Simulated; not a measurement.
# AlCo (Pm-3m): stress along the axis against strain, fitted and tested on a withheld row

System: AlCo (Pm-3m), 1 Al and 1 Co in the cell. From the study “AlCo (Pm-3m): modes against uniaxial strain along [110]”.

Method: DFT LDA, scalar-relativistic, plane waves, PAW; PAW set soft_1. Settings shared by all rows: cutoff 420 eV. The runs are without spin polarisation, although Co often carries a moment. The PAW files were made for PBE; the program adapts parts of them to the functional of the run, but their partial waves stay those of PBE, an approximation that was not tested in this session. Only the zone centre was solved, so an instability at another wavevector cannot show here.

Stress is positive in compression; energies are extrapolated to zero smearing, and E0 is that at rest; the edges not held and the atoms are relaxed in each cell; all runs use 16×16×16 k points and Methfessel-Paxton smearing of 0.2 eV.

Results; the value marked ? is withheld:

```csv
strain (%),stress along the axis (GPa)
-4,12.99
-3,9.74
-2,6.48
-1,3.25
0,0.00
1,-3.26
2,?
3,-9.59
4,-12.56
```

Fit the rows given and predict the stress along the axis at strain = 2 %.

**Law.** Hooke's law makes the stress proportional to the strain at first, and higher-order elasticity bends the line, so a cubic is fitted; stress is positive in compression. In symbols, σ = c0 + c1 x + c2 x² + c3 x³, x in %, with stress along the axis in GPa.

**Fit.** Least squares on 8 rows gives c0 = -0.026174, c1 = -3.2509, c2 = 0.014035 and c3 = 0.0035399.

```
strain (%)  computed      fit  computed − fit
        -4     12.99   12.975           0.015
        -3      9.74    9.757          -0.017
        -2      6.48    6.503          -0.023
        -1      3.25    3.235           0.015
         0      0.00   -0.026           0.026
         1     -3.26   -3.259          -0.001
         3     -9.59   -9.557          -0.033
         4    -12.56  -12.579           0.019
```

The slope at zero strain gives a Young’s modulus of −100 c1 = 325 GPa along [110].

**Prediction.** At strain = 2 % the law predicts -6.444 GPa. The computed value is -6.48 GPa, 0.036 below the prediction (0.6 % of it). The row lies between fitted rows, so this is an interpolation. The miss is 1.8 times the rms residual of the fit, 0.021.

Wall times in the study that this comes from, which may hold more runs than are used here (LDA, AlCo, 2 atoms, cutoff 420 eV), all on 4 threads of Arm Neoverse V2, shared host:

| run | k-mesh | runs | wall time |
| --- | --- | --- | --- |
| cell relaxation | 14×14×14 | 1 | 3 s |
| cell relaxation | 16×16×16 | 9 | 2.8 to 11 s each |
| DFPT phonons | 16×16×16 | 9 | 6.8 to 29 s each |

[Logs are printed without paths, hosts, clocks, repeated set-up lines and the standing remarks that a program may print on its own settings, such as how far it seeks lower states.]

[Hosts, paths, dates, database ids (printed as entryN), source tags and the programs' standing remarks are cut or masked in the printed files.]
